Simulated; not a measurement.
# CdCu2GeSe4 (I-42m): a band-gap study from r2SCAN to G0W0 at the band limit, part 2 of 3

Aim: a best estimate of the quasiparticle gap of CdCu2GeSe4 (I-42m), with each correction and its cost laid out.

Density functionals, hybrids, G0W0, plane waves, PAW. Known limits of the many-body steps: not at the basis limit; mesh may overstate the screening; d shell near the gap, gap tends to lie low; no spin-orbit coupling; coarse k mesh.

So far. Step 3 (r2SCAN+SOC): The gap stands −0.04 eV against r2SCAN. Step 4 (HSE06): The gap stands +0.72 eV against r2SCAN.

In doubt: the program warns that the response may not be converged on this k-mesh (step 5), which bears on dielectric and field responses; one-shot GW on d or f shells is unsure (steps 6, 7, 8), so the values of those runs are not to be relied on.

**5. Dielectric tensor**

The response to a uniform field gives ε∞, a yardstick for the screening that GW builds on its mesh.

This step: dielectric response by perturbation theory, r2SCAN, plane waves, PAW; PAW set soft_1.

Contents of input.yaml:

```yaml
crystal:
  lattice:
    - [-2.8741, 2.8741, 5.52665]
    - [2.8741, -2.8741, 5.52665]
    - [2.8741, 2.8741, -5.52665]
  atoms:
    - { symbol: Cd, position: [0.0, 0.0, 0.0] }
    - { symbol: Cu, position: [0.25, 0.75, 0.5] }
    - { symbol: Cu, position: [0.75, 0.25, 0.5] }
    - { symbol: Ge, position: [0.5, 0.5, 0.0] }
    - { symbol: Se, position: [0.4042, 0.4042, 0.541] }
    - { symbol: Se, position: [0.5958, 0.1368, 0.0] }
    - { symbol: Se, position: [0.8632, 0.8632, 0.459] }
    - { symbol: Se, position: [0.1368, 0.5958, 0.0] }
kpoints:
  mp_grid: { grid: [6, 6, 6] }
hamiltonian:
  xc: r2scan
  pseudopotentials: { kind: paw, paw: { folder: soft_1 } }
scf:
  occupations: { method: fixed }
dielectric: {}
```

Run with:

```console
> dft run input.yaml --threads 24 --pin off --max-ram 82944MiB --backend cuda --events-out ev --progress --plain --runs-dir out --devices 1 --max-vram 78GiB
```

Numbers of over 12 decimals in the logs are rounded to 6 here.

What it wrote:

```text
GPUs: using 1 of 1 available (devices: 1).
[...]
Crystal: 8 atoms, lattice volume = 182.610 Å³
Basis set: ecut = 500 eV, 4661 PW (Γ), exchange–correlation on 216×216×216 points (64 copies of the dense FFT grid, shifted against one another)
Bands: 82, of which v1, the nominal top of the filled ones, is band 68 counted from 1 (67 counted from 0)
Symmetry: 8 space group operations
k-points: 112 of 216 (irreducible under 1 space group operation, time reversal used)
[...]
SCF iter   1: F=—  HF=-47750.953346 eV  |F-HF|=—  |Δ(HF+E_count)|=         —  Δρ=6.11e-2  dr2=6.20e0  dr2_τ=1.33e-2  ethr=3.10e-3  ⟨swp⟩=4.9  Hψ=26731  notcnv=0  defer=1332
[...]
SCF iter   2: F=—  HF=-47749.832463 eV  |F-HF|=—  |Δ(HF+E_count)|=    1.12e0  Δρ=4.18e-2  dr2=1.85e0  dr2_τ=4.19e-2  ethr=3.10e-3  ⟨swp⟩=2.8  Hψ=17950  notcnv=0  defer=1114
[...]
SCF iter  15: F=-47749.548201 eV  HF=-47749.548201 eV  |F-HF|=1.46e-11  |Δ(HF+E_count)|=  2.18e-11  Δρ=1.79e-7  dr2=7.83e-11  dr2_τ=1.10e-12  ethr=1.00e-12  ⟨swp⟩=10.1  Hψ=37587  notcnv=0
SCF 1 converged in 15 iterations: F = -47749.548201 eV  dr2 = 7.83e-11
[...]
the response reads at least the filled bands of the reference SCF and the lowest empty band at each k-point, and that SCF's band table does not vouch for those bands. The notice of the band table in this run's record says why
[...]
SCF 1 converged in 7 iterations: F = -47749.322991 eV  dr2 = 1.37e-8
[...]
SCF converged after 15 iterations
[...]
--- Dielectric response (ions clamped): 3 representative field directions + reference, inside a basis on a mesh of 1200 k-points (Σ response iterations 21) ---
  ε∞ (high-frequency dielectric tensor):
       10.826994     0.000000     0.000000
        0.000000    10.826994     0.000000
        0.000000     0.000000    11.419099
  Born effective charges Z* (e; rows j = field, columns β = displacement):
    site 0:
         2.66052    0.00000    0.00000
        -0.00000    2.66052    0.00000
        -0.00000    0.00000    1.89954
    site 1:
         1.06398   -0.36871    0.00000
         0.36871    1.06398    0.00000
[...]
site 2:
[...]
site 3:
[...]
site 4:
[...]
site 5:
[...]
site 6:
[...]
-0.15153   -0.15153   -1.63489
    site 7:
        -1.82719    0.72021   -0.02784
         0.72021   -1.82719    0.02784
         0.15153   -0.15153   -1.63489
  Z* charge neutrality: 2.800e-2 e pre-enforcement
  solved inside a basis spanned on kpoints, on 10×10×12 k-points, which do not settle them: ε∞ is read to err by 6.0e0, Z* by 1.7e0 e (field_mesh: kpoints solves on kpoints); Z* is corrected for what the basis lacks
```

The job ended after 74 s (1 × NVIDIA GB200 (shared by 2 runs) with 24 threads of Arm Neoverse V2, shared host; peak memory 16 GiB).

This step gave:

```
stated error of ε∞ : 6
```

One over ε∞ averages 0.09, well under the quarter of exact exchange in PBE0, which by this rule of thumb may open the gap too far, though a start with so narrow a gap overstates ε∞.

High-frequency dielectric tensor:

```
10.83  0.00  0.00
 0.00 10.83  0.00
 0.00  0.00 11.42
```

**6. G0W0, 4×4×4 mesh, 151 empty bands, screening to 51 eV, PAW set soft_1 files**

Now the one-shot GW correction: screening in the RPA, then the self-energy of the levels asked for. This step takes PAW set soft_1 files.

This step: G0W0 on r2SCAN, plane waves, PAW; PAW set soft_1.

input.yaml, as its differences from that of step 5:

```diff
@@ -15,3 +15,3 @@
 kpoints:
-  mp_grid: { grid: [6, 6, 6] }
+  mp_grid: { grid: [4, 4, 4] }
 hamiltonian:
@@ -21,2 +21,7 @@
   occupations: { method: fixed }
-dielectric: {}
+gw:
+  n_empty_bands: 151
+  ecut_chi: 51
+  qp_bands: [v2, c2]
+  qp_kpoints: band_edges
+  screening: { model: contour_deformation }
```

What it wrote:

```text
GPUs: using 1 of 1 available (devices: 1).
[...]
Crystal: 8 atoms, lattice volume = 182.610 Å³
Basis set: ecut = 500 eV, 4661 PW (Γ), exchange–correlation on 216×216×216 points (64 copies of the dense FFT grid, shifted against one another)
Bands: 82, of which v1, the nominal top of the filled ones, is band 68 counted from 1 (67 counted from 0)
Symmetry: 8 space group operations
[...]
k-points: 13 of 64 (time reversal used)
[...]
7    69      9.7328   -13.2313    -2.8819   -16.6324  0.7101    10.3347    10.2520  root ?
[...]
8    70     10.7707    -9.8506    -3.3766   -13.5227  0.7174    11.0815    11.0662  root
     9    67      7.7139   -34.2926     5.6894   -28.4080  0.6296     7.5128     7.5187  root
     9    68      8.2378   -33.4217     5.0800   -28.2034  0.6521     8.0970     8.0996  root
     9    69     10.3416   -15.5788    -2.6990   -18.7799  0.6973    10.9168    10.8437  root ?
     9    70     11.1945    -9.4563    -3.4947   -13.2367  0.7166    11.4943    11.4802  root
[key lines of the parts left out:]
SCF converged after 13 iterations
```

Wall time 8.3 s (1 × NVIDIA GB200 (shared by 2 runs) with 24 threads); peak memory 2.3 GiB.

This step gave:

- bands summed: 219
- RPA ε∞ on this mesh (eigenvalues): 85.60, 85.60, 94.57
- plane waves in the screening matrix: 147
- G0W0 gap on the mesh: 0.7623 eV
- k of the valence top: 0, 0, 0
- k of the conduction bottom: 0, 0, 0
- starting gap on the mesh: 0.2433 eV
- least direct G0W0 gap on the computed points: 0.7623 eV

The gap on the mesh goes from 0.24 eV to 0.76 eV, a correction of +0.52 eV. Between the two edge states, bare exchange in place of the xc potential would open the gap by 7.95 eV, and correlation takes back 7.43 eV.

**7. G0W0, 4×4×4 mesh, 427 empty bands, screening to 102 eV, PAW set soft_1 files**

Another rung: the empty bands reach about as high as the screening cutoff, so the two stay in balance.

input.yaml, as its differences from that of step 6:

```diff
@@ -22,4 +22,4 @@
 gw:
-  n_empty_bands: 151
-  ecut_chi: 51
+  n_empty_bands: 427
+  ecut_chi: 102
   qp_bands: [v2, c2]
```

What it wrote:

```text
GPUs: using 1 of 1 available (devices: 1).
[...]
Crystal: 8 atoms, lattice volume = 182.610 Å³
Basis set: ecut = 500 eV, 4661 PW (Γ), exchange–correlation on 216×216×216 points (64 copies of the dense FFT grid, shifted against one another)
Bands: 82, of which v1, the nominal top of the filled ones, is band 68 counted from 1 (67 counted from 0)
Symmetry: 8 space group operations
[...]
k-points: 13 of 64 (time reversal used)
[...]
1    69      9.9809   -13.3802    -3.1825   -16.8546  0.7040    10.2875    10.2728  root
     1    70     11.2494   -10.3412    -3.8506   -14.3724  0.7100    11.4346    11.4298  root
[...]
9    67      7.7139   -34.2926     5.8598   -28.4080  0.6248     7.6891     7.6892  root
     9    68      8.2378   -33.4217     5.2022   -28.2034  0.6470     8.2217     8.2217  root
     9    69     10.3416   -15.5788    -2.8732   -18.7799  0.6930    10.6895    10.6695  root
     9    70     11.1945    -9.4563    -3.6879   -13.2367  0.7145    11.2880    11.2870  root
[key lines of the parts left out:]
SCF converged after 13 iterations
```

Elapsed: 28 s, on 1 × NVIDIA GB200 (shared by 2 runs) with 24 threads; peak memory 3.2 GiB; 77 s of CPU time.

Numbers from this step:

```
bands summed                                 : 495
RPA ε∞ on this mesh (eigenvalues)            : 85.09, 85.09, 93.94
plane waves in the screening matrix          : 437
G0W0 gap on the mesh                         : 0.4396 eV
k of the valence top                         : 0, 0, 0
k of the conduction bottom                   : 0, 0, 0
starting gap on the mesh                     : 0.2433 eV
least direct G0W0 gap on the computed points : 0.4396 eV
```

Against the run with 4×4×4 mesh, 151 empty bands, screening to 51 eV, PAW set soft_1 files, the gap moves by −0.32 eV.

**8. G0W0, 4×4×4 mesh, 919 empty bands, screening to 170 eV, PAW set soft_1 files**

input.yaml, as its differences from that of step 7:

```diff
@@ -22,4 +22,4 @@
 gw:
-  n_empty_bands: 427
-  ecut_chi: 102
+  n_empty_bands: 919
+  ecut_chi: 170.0
   qp_bands: [v2, c2]
```

What it wrote:

```text
GPUs: using 1 of 1 available (devices: 1).
[...]
Crystal: 8 atoms, lattice volume = 182.610 Å³
Basis set: ecut = 500 eV, 4661 PW (Γ), exchange–correlation on 216×216×216 points (64 copies of the dense FFT grid, shifted against one another)
Bands: 82, of which v1, the nominal top of the filled ones, is band 68 counted from 1 (67 counted from 0)
Symmetry: 8 space group operations
[...]
k-points: 13 of 64 (time reversal used)
[...]
SCF iter   1: F=—  HF=-47750.946575 eV  |F-HF|=—  |Δ(HF+E_count)|=         —  Δρ=6.11e-2  dr2=6.21e0  dr2_τ=1.33e-2  ethr=3.10e-3  ⟨swp⟩=4.8  Hψ=3097  notcnv=0  defer=150
[...]
SCF iter   6: F=—  HF=-47749.540002 eV  |F-HF|=—  |Δ(HF+E_count)|=   2.04e-3  Δρ=8.66e-4  dr2=9.63e-4  dr2_τ=4.06e-5  ethr=7.77e-6  ⟨swp⟩=2.0  Hψ=1759  notcnv=0  defer=155
[...]
SCF iter  11: F=—  HF=-47749.540694 eV  |F-HF|=—  |Δ(HF+E_count)|=   1.25e-7  Δρ=8.60e-6  dr2=1.00e-7  dr2_τ=9.76e-10  ethr=7.35e-11  ⟨swp⟩=10.2  Hψ=4715  notcnv=0
[...]
SCF 1 converged in 13 iterations: F = -47749.540694 eV  dr2 = 9.42e-9
[...]
SCF converged after 13 iterations
[...]
0    67      8.6074   -32.5386     4.6668   -27.8105  0.6567     8.5458     8.5461  root
     0    68      8.6074   -32.5386     4.6668   -27.8105  0.6567     8.5458     8.5461  root
     0    69      8.8507   -12.4759    -3.1976   -15.6983  0.7185     8.8754     8.8753  root
     0    70     10.6283    -9.1425    -3.4727   -12.5791  0.7221    10.5924    10.5922  root
     1    67      7.7988   -33.3201     5.3736   -27.9118  0.6321     7.7641     7.7641  root
     1    68      8.4220   -32.7155     4.9113   -27.7290  0.6517     8.3463     8.3468  root
     1    69      9.9809   -13.3802    -3.3532   -16.8546  0.7036    10.1039    10.1021  root
     1    70     11.2494   -10.3412    -3.9793   -14.3724  0.7098    11.3015    11.3012  root
     2    67      8.2444   -33.2512     5.3329   -27.8290  0.6444     8.1541     8.1550  root
     2    68      8.2792   -32.7610     5.0136   -27.6724  0.6495     8.2037     8.2043  root
     2    69      9.3316   -13.1952    -3.1392   -16.4310  0.7115     9.4293     9.4283  root
     2    70     10.8806    -9.7002    -4.2587   -14.0227  0.7102    10.9448    10.9443  root
     3    67      8.1457   -33.3155     5.1852   -28.0774  0.6427     8.0925     8.0928  root
     3    68      8.3654   -32.1423     4.6656   -27.4178  0.6532     8.3062     8.3065  root
     3    69     10.0280   -14.2893    -3.1437   -17.5460  0.7020    10.1426    10.1410  root
     3    70     11.2610    -9.7034    -3.9188   -13.6376  0.7111    11.2764    11.2764  root
     6    67      8.1681   -32.3166     4.8763   -27.3736  0.6484     8.1010     8.1015  root
     6    68      8.2565   -33.1759     5.1945   -27.9080  0.6454     8.1825     8.1831  root
     6    69      9.8438   -13.2082    -3.2792   -16.5991  0.7069     9.9570     9.9555  root
     6    70     11.0794   -10.6789    -3.8201   -14.5548  0.7110    11.1355    11.1352  root
     7    67      8.0611   -34.1476     5.6727   -28.4033  0.6350     7.9890     7.9895  root
     7    68      8.2348   -33.1532     5.3200   -27.7413  0.6442     8.1420     8.1429  root
     7    69      9.7328   -13.2313    -3.2882   -16.6324  0.7058     9.8472     9.8457  root
     7    70     10.5114    -9.4151    -4.1073   -13.5496  0.7211    10.5386    10.5385  root
     8    67      8.2315   -33.3405     5.1750   -28.1110  0.6437     8.1767     8.1770  root
     8    68      8.2315   -33.3405     5.1750   -28.1110  0.6437     8.1767     8.1770  root
     8    69     10.1093   -15.7243    -2.7365   -18.5723  0.6990    10.2223    10.2208  root
     8    70     10.7707    -9.8506    -3.6557   -13.5227  0.7153    10.7871    10.7871  root
     9    67      7.7139   -34.2926     5.8398   -28.4080  0.6234     7.6689     7.6691  root
     9    68      8.2378   -33.4217     5.1587   -28.2034  0.6457     8.1778     8.1782  root
     9    69     10.3416   -15.5788    -3.0180   -18.7799  0.6922    10.5294    10.5246  root
     9    70     11.1945    -9.4563    -3.7894   -13.2367  0.7144    11.1856    11.1856  root
```

Wall time 96 s (1 × NVIDIA GB200 (shared by 2 runs) with 24 threads); peak memory 5.2 GiB.

Numbers from this step:

```yaml
bands_summed: 987
rpa_eps_infinity_on_this_mesh_eigenvalues: 85.07, 85.07, 93.91
plane_waves_in_the_screening_matrix: 935
q_points_in_the_mesh: 64
g0w0_gap_on_the_mesh: 0.3292 eV
k_of_the_valence_top: 0, 0, 0
k_of_the_conduction_bottom: 0, 0, 0
starting_gap_on_the_mesh: 0.2433 eV
z_at_the_valence_top: 0.6567
z_at_the_conduction_bottom: 0.7185
least_direct_g0w0_gap_on_the_computed_points: 0.3292 eV
```

Against the run with 4×4×4 mesh, 427 empty bands, screening to 102 eV, PAW set soft_1 files, the gap moves by −0.11 eV.

Limits: finite bands, cutoff and mesh; mesh may overstate the screening; d shell near the gap, gap tends to lie low; no spin-orbit coupling; coarse k mesh. v1 is the top filled band, c1 the lowest empty one. The levels before and after the correction (eV, zero at the valence-band top of each column):

```
           conduction bottom  valence top
Kohn-Sham               0.24         0.00
     G0W0               0.33         0.00
```

```
             level  occupation  energy (eV)
Kohn-Sham  Γ v2-v1           2        0.000
Kohn-Sham     Γ c1           0        0.243
Kohn-Sham     Γ c2           0        2.021
     G0W0  Γ v2-v1           2        0.000
     G0W0     Γ c1           0        0.329
     G0W0     Γ c2           0        2.046
```

How the two edges are built up, in eV (the quasiparticle level is the starting level plus Σx plus Σc less Vxc):

```
      run               edge  start      Σx     Σc     Vxc     Z    QP
219 bands        valence top   8.61  -32.54   4.64  -27.81  0.66  8.52
219 bands  conduction bottom   8.85  -12.48  -2.79  -15.70  0.72  9.28
495 bands        valence top   8.61  -32.54   4.73  -27.81  0.66  8.60
495 bands  conduction bottom   8.85  -12.48  -3.03  -15.70  0.72  9.04
987 bands        valence top   8.61  -32.54   4.67  -27.81  0.66  8.55
987 bands  conduction bottom   8.85  -12.48  -3.20  -15.70  0.72  8.88
```

[end of part 2 of 3]

[Paths, hosts, dates, memory and timing lines, banners, echoed tables and standing remarks are left out of the program output.]

[Logs are printed without paths, hosts, clocks, repeated set-up lines and the standing remarks that a program may print on its own settings, such as how far it seeks lower states.]

[Runs of the session that timed out or met a known fault of the program may be left out.]

[Cells called generated may have been cut or substituted from an entry of the Crystallography Open Database or the Materials Project.]

[Hosts, paths, dates, database ids (printed as entryN), source tags and the programs' standing remarks are cut or masked in the printed files.]
